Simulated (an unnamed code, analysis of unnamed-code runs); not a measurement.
## Li2CdCl4 (Imma), V_Li hop (4.4 Å): attempt frequency at charge −1

Aim: the prefactor of a hop in Li2CdCl4 (Imma) (V_Li hop (4.4 Å), charge −1) from the modes of the moving atom at the start and at the top of a path found beforehand. Model: a cell of 56 host atoms with 1 Li taken out.

Main program and level: unnamed code; plane-wave PAW DFT, PBEsol; finite-difference force constants of the moving atom alone.

## 1. Starting point

The cell holds 55 atoms: 15 Li, 8 Cd and 32 Cl. Cell: a = 12.949 Å, b = 12.809 Å, c = 10.609 Å, α = 66.4°, β = 65.0°, γ = 48.6°. It derives from Li2CdCl4 (space group Imma). Nearest the centre at fractional (0.089, 0.214, 0.411): Cl52 at 1.21 Å, Li13 at 2.24 Å, Cl35 at 2.93 Å, Cl31 at 2.97 Å, Cl41 at 2.99 Å, Cd16 at 3.24 Å, Li8 at 3.33 Å, Cd20 at 3.36 Å. The cell carries charge −1.

The cell's shortest repeat is 10.6 Å.

## 2. Vibrations of the moving atom at the start point

Harmonic transition-state theory takes the prefactor from the modes at the minimum and at the top. Only the moving atom is displaced, by 0.02 Å, which takes six displaced runs and a reference; the host's atoms are held.

File qm1.start.modes/input.yaml:

```yaml
crystal:
  lattice:
    - [0.0, 7.62069338, 10.46883164]
    - [7.38023042, 0.0, 10.46883164]
    - [7.38023042, 7.62069338, 0.0]
  atoms:
    - { symbol: Li, position: [0.19423311, 0.44874285, 0.05609803] }
    - { symbol: Li, position: [0.44047695, 0.70177177, 0.30544804] }
    - { symbol: Li, position: [0.69821375, 0.94652392, 0.55151027] }
    - { symbol: Li, position: [0.94461823, 0.19779327, 0.80918229] }
    - { symbol: Li, position: [0.12216522, 0.62755185, 0.62278282] }
    - { symbol: Li, position: [0.37523335, 0.87479022, 0.87483048] }
    - { symbol: Li, position: [0.6274288, 0.12229938, 0.12774457] }
    - { symbol: Li, position: [0.11987478, 0.13156158, 0.13071663] }
    - { symbol: Li, position: [0.37498869, 0.37491682, 0.37491096] }
    - { symbol: Li, position: [0.63069814, 0.61787731, 0.61942965] }
    - { symbol: Li, position: [0.87547475, 0.8745049, 0.87552213] }
    - { symbol: Li, position: [0.05201414, 0.80310814, 0.19818626] }
    - { symbol: Li, position: [0.30904249, 0.0482227, 0.44499613] }
    - { symbol: Li, position: [0.55519624, 0.30123164, 0.69519481] }
    - { symbol: Li, position: [0.80561361, 0.55178632, 0.94140455] }
    - { symbol: Cd, position: [-0.00351492, 0.00912748, 0.50008686] }
    - { symbol: Cd, position: [0.24889111, 0.25075027, 0.75008912] }
    - { symbol: Cd, position: [0.50149607, 0.49900389, 7.357e-05] }
    - { symbol: Cd, position: [0.7528417, 0.74091344, 0.25049076] }
    - { symbol: Cd, position: [-0.0003038, 0.49416889, 0.49725272] }
    - { symbol: Cd, position: [0.25032409, 0.74998157, 0.74872702] }
    - { symbol: Cd, position: [0.50007411, -0.00035962, 0.00102525] }
    - { symbol: Cd, position: [0.75036098, 0.2555169, 0.25320205] }
    - { symbol: Cl, position: [0.14038605, 0.11548718, 0.88154357] }
    - { symbol: Cl, position: [0.38731073, 0.36788429, 0.13214194] }
    - { symbol: Cl, position: [0.62251523, 0.63167099, 0.38419866] }
    - { symbol: Cl, position: [0.88784357, 0.86992031, 0.63133087] }
    - { symbol: Cl, position: [0.24292625, 0.74965487, 0.50589357] }
    - { symbol: Cl, position: [0.49797102, 1.00092613, 0.7523271] }
    - { symbol: Cl, position: [0.74475877, 0.24804541, 0.00731501] }
    - { symbol: Cl, position: [1.00062549, 0.50230053, 0.24979906] }
    - { symbol: Cl, position: [0.11790399, 0.63709004, 0.86294508] }
    - { symbol: Cl, position: [0.36855559, 0.8873489, 0.10953409] }
    - { symbol: Cl, position: [0.61888041, 0.13900401, 0.36187717] }
    - { symbol: Cl, position: [0.86587017, 0.38838076, 0.62706504] }
    - { symbol: Cl, position: [0.2515831, 0.24793434, -0.00174084] }
    - { symbol: Cl, position: [0.49642334, 0.49990314, 0.25038082] }
    - { symbol: Cl, position: [0.75060755, 0.747426, 0.49922164] }
    - { symbol: Cl, position: [0.99962196, 0.99659384, 0.75370072] }
    - { symbol: Cl, position: [-0.00079163, 0.00216926, 0.25125031] }
    - { symbol: Cl, position: [0.25373146, 0.24980132, 0.49995898] }
    - { symbol: Cl, position: [0.49895499, 0.50189358, 0.75174527] }
    - { symbol: Cl, position: [0.75060396, 0.75297859, 0.99673594] }
    - { symbol: Cl, position: [0.13102272, 0.61085225, 0.38818273] }
    - { symbol: Cl, position: [0.3817723, 0.86232311, 0.64034782] }
    - { symbol: Cl, position: [0.63247605, 0.1124982, 0.88761849] }
    - { symbol: Cl, position: [0.88436104, 0.3611097, 0.12344476] }
    - { symbol: Cl, position: [0.0053406, 0.50159382, 0.74309596] }
    - { symbol: Cl, position: [0.25243214, 0.74889669, 0.99741891] }
    - { symbol: Cl, position: [0.50654334, 0.00019512, 0.24442266] }
    - { symbol: Cl, position: [0.74892315, 0.24761891, 0.50084945] }
    - { symbol: Cl, position: [0.12716351, 0.11799822, 0.36623932] }
    - { symbol: Cl, position: [0.36262965, 0.38225617, 0.61790211] }
    - { symbol: Cl, position: [0.61004843, 0.6341652, 0.86876637] }
    - { symbol: Cl, position: [0.86188898, 0.87988109, 0.1193831] }
  symmetry: { detect: false }
total_charge: -1
basis:
  ecutwfc: 420
  xc_grid: 2
hamiltonian:
  xc: pbesol
kpoints:
  mp_grid: { grid: [1, 1, 1], shift: [0.25, 0.25, 0.25] }
scf:
  occupations: { method: fixed }
  max_iter: 100
phonons:
  supercell: [1, 1, 1]
  displaced_sites: [12]
  amplitude: 0.02
```

Started as:

```
> dft run input.yaml --threads 4 --pin off --max-ram 14131MiB --backend cpu --events-out ev --progress --plain --runs-dir out
```

Numbers of over 12 decimals in the logs are rounded to 6 here.

Output:

```text
[... repeated set-up lines and file paths are left out, and long positions are rounded to six places ...]
Engine: dft, aarch64-unknown-linux-gnu
Pseudopotentials: kind: paw
Pseudopotential: Li, paw, valence charge 3, recommended cutoff 420 eV (normal), Li.paw
Pseudopotential: Cd, paw, valence charge 20, recommended cutoff 420 eV (normal), Cd.paw
Pseudopotential: Cl, paw, valence charge 7, recommended cutoff 420 eV (normal), Cl.paw
Functional definition: PBEsol
  exchange = pbesol_x
  correlation = pbesol_c
Crystal: 55 atoms, lattice volume = 1177.586 Å³
Basis set: ecut = 420 eV, 23051 PW (Γ), exchange–correlation on 180×180×144 points (8 copies of the dense FFT grid, shifted against one another)
Bands: 270, of which v1, the nominal top of the filled ones, is band 215 counted from 1 (214 counted from 0)
Symmetry: 1 space group operations
k-points: 1
Non-local potential: Li, projectors of the file, l = 0: 3, l = 1: 2, l = 2: 1
Non-local potential: Cd, projectors of the file, l = 0: 3, l = 1: 2, l = 2: 2, l = 3: 1
Non-local potential: Cl, projectors of the file, l = 0: 2, l = 1: 2, l = 2: 2
PAW form: soft (Blöchl's): semilocal exchange-correlation on the pseudo side does not see the compensation charge
PAW frozen core: Cd, regenerated for the run's functional, and the local potential with it (the file was generated under x = pbe(κ = 0.804, μ = 0.219515), c = pbe(β = 0.066725))
PAW frozen core: Cl, regenerated for the run's functional, and the local potential with it (the file was generated under x = pbe(κ = 0.804, μ = 0.219515), c = pbe(β = 0.066725))
PAW one-centre angular grid: Li, 110 points (default); XC on 64 Gauss nodes
PAW one-centre angular grid: Cd, 590 points (default); XC on 64 Gauss nodes
PAW one-centre angular grid: Cl, 110 points (default); XC on 64 Gauss nodes
Initial density: superposition of atomic densities (neutral atoms scaled as one to the charged cell's electrons: chi_scale 0, normalization atom), corrected by the library's trained network
Initial wavefunctions: pseudopotential atomic-orbital guess
Functional: x = pbesol(κ = 0.804, μ = 0.123457), c = pbesol(β = 0.046)
SCF iter   1: F=—  HF=-102540.759378 eV  |F-HF|=—  |Δ(HF+E_count)|=         —  Δρ=9.42e-3  dr2=1.12e0  ethr=1.77e-3  ⟨swp⟩=5.0  Hψ=854  notcnv=0  defer=52
preconditioner: auto → Resta (q_TF=auto, 2.307 Å⁻¹)  ε∞=3.5  [insulator: Δε(μ)=3.901 eV  Ē_g=12.490 eV  n_scr=242 (ndim 8)  ℏωp=19.8 eV  f_vac=0.068  ε∞_Penn≈3.5]
SCF iter   2: F=—  HF=-102540.394410 eV  |F-HF|=—  |Δ(HF+E_count)|=   3.65e-1  Δρ=2.37e-3  dr2=9.63e-2  ethr=2.60e-4  ⟨swp⟩=3.0  Hψ=472  notcnv=0  defer=53
SCF iter   3: F=—  HF=-102540.369957 eV  |F-HF|=—  |Δ(HF+E_count)|=   2.45e-2  Δρ=8.86e-4  dr2=1.23e-2  ethr=2.24e-5  ⟨swp⟩=2.0  Hψ=326  notcnv=0  defer=53
SCF iter   4: F=—  HF=-102540.370517 eV  |F-HF|=—  |Δ(HF+E_count)|=   5.60e-4  Δρ=2.58e-4  dr2=9.34e-4  ethr=2.86e-6  ⟨swp⟩=2.0  Hψ=361  notcnv=0  defer=53
SCF iter   5: F=—  HF=-102540.371272 eV  |F-HF|=—  |Δ(HF+E_count)|=   7.55e-4  Δρ=5.86e-5  dr2=5.46e-5  ethr=2.17e-7  ⟨swp⟩=2.0  Hψ=363  notcnv=0  defer=47
SCF iter   6: F=—  HF=-102540.371423 eV  |F-HF|=—  |Δ(HF+E_count)|=   1.51e-4  Δρ=1.99e-5  dr2=5.09e-6  ethr=1.27e-8  ⟨swp⟩=2.0  Hψ=391  notcnv=0  defer=47
SCF iter   7: F=—  HF=-102540.372610 eV  |F-HF|=—  |Δ(HF+E_count)|=   1.19e-3  Δρ=1.06e-5  dr2=1.14e-6  ethr=1.18e-9  ⟨swp⟩=2.0  Hψ=434  notcnv=0  defer=47
SCF iter   8: F=—  HF=-102540.372611 eV  |F-HF|=—  |Δ(HF+E_count)|=   5.77e-7  Δρ=2.63e-6  dr2=7.43e-8  ethr=2.65e-10  ⟨swp⟩=2.0  Hψ=438  notcnv=0  defer=47
SCF iter   9: F=—  HF=-102540.372611 eV  |F-HF|=—  |Δ(HF+E_count)|=   1.06e-7  Δρ=8.16e-7  dr2=9.41e-9  ethr=1.73e-11  ⟨swp⟩=2.0  Hψ=438  notcnv=0  defer=47
SCF iter  10: F=-102540.372611 eV  HF=-102540.372611 eV  |F-HF|=6.55e-10  |Δ(HF+E_count)|=   6.32e-9  Δρ=1.78e-7  dr2=3.90e-10  ethr=1.00e-12  ⟨swp⟩=17.0  Hψ=2068  notcnv=0
SCF 1 converged in 10 iterations: F = -102540.372611 eV  dr2 = 3.90e-10
  greatest PAW one-centre occupation: 1.000 electrons in one spin orbital (limit 2), on the Cd atom at site 19 (counted from 0), in its partial waves of l = 0
Initial density: handed on by an earlier stage of this run
Initial wavefunctions: those handed on with the density
[...]
SCF 2 converged in 8 iterations: F = -102540.372271 eV  dr2 = 1.30e-11
[...]
SCF 3 converged in 5 iterations: F = -102540.372292 eV  dr2 = 5.99e-11
[...]
SCF 4 converged in 8 iterations: F = -102540.371994 eV  dr2 = 2.08e-11
[...]
SCF 5 converged in 5 iterations: F = -102540.371968 eV  dr2 = 5.58e-11
[...]
SCF iter   5: F=—  HF=-102540.372228 eV  |F-HF|=—  |Δ(HF+E_count)|=   1.17e-7  Δρ=1.78e-6  dr2=2.89e-8  ethr=4.14e-11  ⟨swp⟩=2.0  Hψ=438  notcnv=0  defer=47
SCF iter   6: F=—  HF=-102540.372228 eV  |F-HF|=—  |Δ(HF+E_count)|=   1.96e-8  Δρ=4.30e-7  dr2=1.85e-9  ethr=6.71e-12  ⟨swp⟩=2.0  Hψ=438  notcnv=0  defer=47
SCF iter   7: F=—  HF=-102540.372228 eV  |F-HF|=—  |Δ(HF+E_count)|=   1.48e-9  Δρ=1.22e-7  dr2=1.78e-10  ethr=1.00e-12  ⟨swp⟩=2.0  Hψ=408  notcnv=0  defer=47
SCF iter   8: F=-102540.372228 eV  HF=-102540.372228 eV  |F-HF|=2.91e-11  |Δ(HF+E_count)|=  3.64e-10  Δρ=3.50e-8  dr2=1.64e-11  ethr=1.00e-12  ⟨swp⟩=4.0  Hψ=759  notcnv=0
SCF 6 converged in 8 iterations: F = -102540.372228 eV  dr2 = 1.64e-11
iter 1 solved again at ethr=1.47e-10 eV; its pass at ethr=3.10e-3 eV (dr2=6.33e-7 eV) is discarded
SCF iter   1: F=—  HF=-102540.371951 eV  |F-HF|=—  |Δ(HF+E_count)|=         —  Δρ=1.75e-5  dr2=7.28e-7  ethr=1.47e-10  ⟨swp⟩=3.0  Hψ=986  notcnv=0  defer=47
SCF iter   2: F=—  HF=-102540.372076 eV  |F-HF|=—  |Δ(HF+E_count)|=   1.25e-4  Δρ=9.20e-6  dr2=2.18e-7  ethr=1.47e-10  ⟨swp⟩=2.0  Hψ=404  notcnv=0  defer=47
SCF iter   3: F=—  HF=-102540.372077 eV  |F-HF|=—  |Δ(HF+E_count)|=   7.51e-7  Δρ=6.16e-7  dr2=3.97e-9  ethr=5.06e-11  ⟨swp⟩=2.0  Hψ=388  notcnv=0  defer=47
SCF iter   4: F=—  HF=-102540.372077 eV  |F-HF|=—  |Δ(HF+E_count)|=   1.47e-9  Δρ=2.69e-7  dr2=4.11e-10  ethr=1.00e-12  ⟨swp⟩=2.0  Hψ=400  notcnv=0  defer=47
SCF iter   5: F=-102540.372077 eV  HF=-102540.372077 eV  |F-HF|=1.31e-10  |Δ(HF+E_count)|=  9.17e-10  Δρ=6.61e-8  dr2=5.08e-11  ethr=1.00e-12  ⟨swp⟩=4.0  Hψ=791  notcnv=0
SCF 7 converged in 5 iterations: F = -102540.372077 eV  dr2 = 5.08e-11
SCF converged after 10 iterations
Free energy (F): -102540.372611 eV
Harris-Foulkes:  -102540.372611 eV  (|F-HF|=6.55e-10)
Internal energy: -102540.372611 eV  (E = F + TS)
E sigma→0 (E₀):  -102540.372611 eV
Fermi energy:    2.526305 eV
--- Per-component energies (eV) ---
  E_band       = -6378.020489
  E_kinetic    = 9529.319288
  E_local      = -48711.427618  (includes V_loc(G=0)·N_el)
  E_nonlocal   = 740.776194
  E_hartree    = 21180.168247
  E_xc         = -4958.516633
  E_vxc        = -5864.703410  (∫ρ·V_xc dr)
  E_paw        = -52959.937170  (= ΣΔE_a)
  E_vpaw       = -4432.326977  (= ΣTr[D̂ρ^β])
  E_aug_tail   = 0.003287  (compensation charges beyond the density's cutoff)
  E_ewald      = -27366.003710
  E_core_change = 5.245505  (= ΣΔE_core)
  E_smearing   = -0.000000  (= −TS)
  E_closure    = -0.000000  (closes the sum)
  E_deformation_potential = -10.802585  (in the stress; not in F)
  Σ components = -102540.372611   (vs F -102540.372611, Δ=0.00e0)
--- Forces (eV/Å), atoms counted from 1 ---
  atom   1  Li    -0.01243031    -0.00279016     0.00450387
  atom   2  Li    -0.00058445    -0.00134990    -0.00260686
  [... 1 atom left out ...]
  atom   4  Li    -0.00101668     0.00250462    -0.00310575
  [... 3 atoms left out ...]
  atom   8  Li    -0.00032634    -0.00241705    -0.00458429
  [... 4 atoms left out ...]
  atom  13  Li    -0.00054067     0.00057788     0.00387372
  [... 2 atoms left out ...]
  atom  16  Cd     0.00033461     0.00027320    -0.00095329
  [... 3 atoms left out ...]
  atom  20  Cd    -0.00208952    -0.00325490     0.00196046
  [... 10 atoms left out ...]
  atom  31  Cl     0.00586752     0.00049798    -0.00607811
  [... 3 atoms left out ...]
  atom  35  Cl    -0.00065143    -0.00154610     0.00068884
  [... 5 atoms left out ...]
  atom  41  Cl    -0.00263791    -0.00137162     0.00329325
  [... 9 atoms left out ...]
  atom  51  Cl    -0.00509856    -0.00231154     0.00254719
  atom  52  Cl    -0.00057302    -0.00118172     0.00267169
  [... 3 atoms left out ...]
  max |Σ_I F_I| component: 2.70e-6 eV/Å
--- Band table (eV) ---
  k-point 0: bands = ["-97.6611", "-97.6604", "-97.6603", "-97.6601", [... 262 left out ...] "11.7772", "11.8025", "11.8185", "11.8435"]
--- Phonons: 6 displaced members + reference (amplitude 0.02 Å, Σ member SCF iterations 39) ---
  symmetry images taken by strict's conditions (phonons.symmetry_images: auto; settled by no image being taken that strict refuses)
  force constants formed among 1 of 55 sites (Li 12); the other 54 at rest. The modes move the named sites alone.
  the frequencies, the zero-point energy and the sums are of the block with the acoustic sum rule laid on its rows. Row sums over every site: 5.1e-5 eV/Å² at the most
  transpose residual: 1.2e-4 eV/Å²
  largest component of a force at the reference: 3.9e-3 eV/Å on a named site, 1.2e-2 eV/Å on a site at rest
  frequencies among the named sites at Γ of the cell (cm⁻¹): 251.90 297.50 354.77
  unstable modes among the named sites: 0
  frequencies as built, with no sum rule (cm⁻¹): 251.89 297.50 354.77
  zero-point energy: 0.056051 eV/cell   skipped modes (ω ≤ 0): 0
  not written: the harmonic force-constant file, the file of eigenvectors (these modes' are written with the force constants), the density of states and the dispersion, which are of every site
```

The job ended after 80 s (4 threads of Arm Neoverse V2, shared host; peak memory 2 GiB).

The column dr2 measures how far the density is from self-consistency, as an energy; F and HF (Harris–Foulkes) agree once it is small.

Read from the output:

| Item | Value |
| --- | --- |
| free energy | -102540.3726 eV |
| frequencies of moving atom | 251.9, 297.5, 354.8 cm⁻¹ (negative: imaginary) |

The three modes are 252, 297 and 355 cm⁻¹: all real, a minimum for this atom with the others held.

[end of part 1 of 2]

[Logs are printed without paths, hosts, clocks, repeated set-up lines and the standing remarks that a program may print on its own settings, such as how far it seeks lower states.]

[Hosts, paths, dates, database ids (printed as entryN), source tags and the programs' standing remarks are cut or masked in the printed files.]
